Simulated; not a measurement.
# Bands by layer and vacuum level of the (100) face of CsCl-type ScCd (slab Sc3Cd2)

Aim: the bands that angle-resolved photoemission would see on the (100) face of CsCl-type ScCd (slab Sc3Cd2), and the vacuum level.

Program: an electronic-structure code. Level of theory: DFT, PBEsol, plane-wave PAW, default files, scalar-relativistic, in the first sound run; inputs show where later runs differ. Results are calculated unless marked as measured.

## (1) The structure

Symmetry: Pm-3m, No. 221, cubic system. Conventional cell: a = 3.526 Å, b = 3.526 Å, c = 3.526 Å, α = 90.00°, β = 90.00°, γ = 90.00°. Cd has 8 Sc at 3.05 Å nearest. Nearest to Sc lie 8 Cd at 3.05 Å. Farther neighbours are not listed.

## (2) The crystal that the slab is cut from

The crystal itself, as given and without relaxation, is the reference for what the surface changes.

Contents of input.yaml:

```yaml
crystal:
  lattice:
    - [3.52625559, 0.0, 0.0]
    - [0.0, 3.52625559, 0.0]
    - [0.0, 0.0, 3.52625559]
  atoms:
    - { symbol: Cd, position: [0.0, 0.0, 0.0] }
    - { symbol: Sc, position: [0.5, 0.5, 0.5] }
kpoints:
  mp_grid: { grid: [6, 6, 6] }
scf:
  occupations: { method: fermi_dirac, width: 0.05 }
  n_extra_bands: 4
hamiltonian:
  xc: pbesol
  pseudopotentials: { kind: paw }
output:
  forces: true
  stress: true
```

Command:

```console
$ dft run input.yaml --threads 4 --pin off --max-ram 8192MiB --backend cpu --events-out ev --progress --plain --runs-dir out
```

The runs that follow: relaxation; bands by layer; with spin–orbit coupling; A slab without images along the normal; constant-energy maps; spin texture. Settings of the main run: cutoff 420 eV, 10×10×1 k-mesh, Fermi-Dirac occupations, smearing width 0.05 eV, photon energies (21.2, 150, 1486.7, 5950) eV, gaussian fwhm 0.6 eV, lorentzian fwhm at zero 0.1 eV, lorentzian slope 0.03 eV per eV, sample temperature 20 K, light linear, analyser angle 30 deg from the beam (unpolarised) or the polarisation (linear), emission gaussian fwhm 0.5 eV, DOS method Gaussian, spectral half width 0.1 eV, supercell matrix ([1, 0, 0], [0, 1, 0], [0, 0, 1]), primitive lattice ([3.526256, 0.0, 0.0], [0.0, 3.526256, 0.0], [0.0, 0.0, 20.052511]) Å, paw.

Before running: what should come out for the work function and states held at the top?

An odd count of 73 valence electrons without spin polarisation leaves states at the Fermi level. The Fermi level of the (100) face of CsCl-type ScCd (slab Sc3Cd2) lies 3.15 eV below the vacuum. 7 levels of weight over 0.3 between −3.0 and 1.3 eV at the labelled points keep to the outer layers (over 36 % in the top region, under 6 % in the middle), as surface states do (in so thin a slab a quantum-well level with a node in the middle can look the same); of these the nearest to the zero is at 0.01 eV (Γ).

| Quantity | Value |
| --- | --- |
| work function | 3.15 eV |
| states held at the top | 0.01 eV at Γ (49 % on each face); 0.01 eV at Γ (50 % on each face); 0.15 eV at Γ (48 % on each face); 0.36 eV at X (47 % on each face) |
| Sc 3d centre of the filled part above −10 eV, from the plotted curve, layer 1 | -1.39 eV |
| Sc 3d centre of the filled part above −10 eV, from the plotted curve, layer 3 | -1.79 eV |

At 21.2 eV the valence spectrum has its highest listed peaks within 10.8 eV at 0.3 eV (Sc 3d), 1.0 eV (Sc 3d) and 8.7 eV (Cd 4d). At 1486.7 eV the valence spectrum has its highest listed peak within 13 eV at 8.7 eV (Cd 4d). The shell named is the one with most of the intensity, cross sections included, not always the one with most states there. With spin-orbit coupling on, the work function stays within 0.02 eV. With Coulomb interaction cut along the normal, the work function stays within 0.02 eV. The structure comes from a computed Materials Project entry, not from a measurement. Semilocal functionals put filled localised shells such as Cd 4d too near the top of the filled states. Small or evenly spaced maxima in the DOS and spectra can be ripples of the k-mesh or the slab's few quantum-well levels. The slab's own atoms span 6.6 Å, so bulk bands appear as a few quantum-well levels, and states of the two faces can mix.

Measured cost of this study's runs, whether or not they are used above (cutoff 420 eV), all on 4 threads of Arm Neoverse V2, shared host:

| run | level | formula | atoms | k-mesh | runs | wall time |
| --- | --- | --- | --- | --- | --- | --- |
| SCF | PBEsol | ScCd | 2 | 6×6×6 | 1 | 5.3 s |
| relaxation of atoms | PBEsol | Sc3Cd2 | 5 | 8×8×1 | 1 | 7.7 s |
| SCF, states at listed k-points, fields at the nuclei and DOS | PBEsol | Sc3Cd2 | 5 | 10×10×1 | 1 | 8.9 s |
| SCF and bands | PBEsol, spin-orbit | Sc3Cd2 | 5 | 10×10×1 | 2 | 2.7 to 3.3 min each |
| SCF and DOS | PBEsol | Sc3Cd2 | 5 | 10×10×1 | 1 | 8.3 s |
| SCF and states at listed k-points | PBEsol | Sc3Cd2 | 5 | 10×10×1 | 1 | 7.4 s |

[Logs are printed without paths, hosts, clocks, repeated set-up lines and the standing remarks that a program may print on its own settings, such as how far it seeks lower states.]

[Hosts, paths, dates, database ids (printed as entryN), source tags and the programs' standing remarks are cut or masked in the printed files.]

[Maps of the electrostatic potential energy from the program leave out the sawtooth potential of an applied field or a dipole correction, so their vacuum need not be flat; work functions include it.]
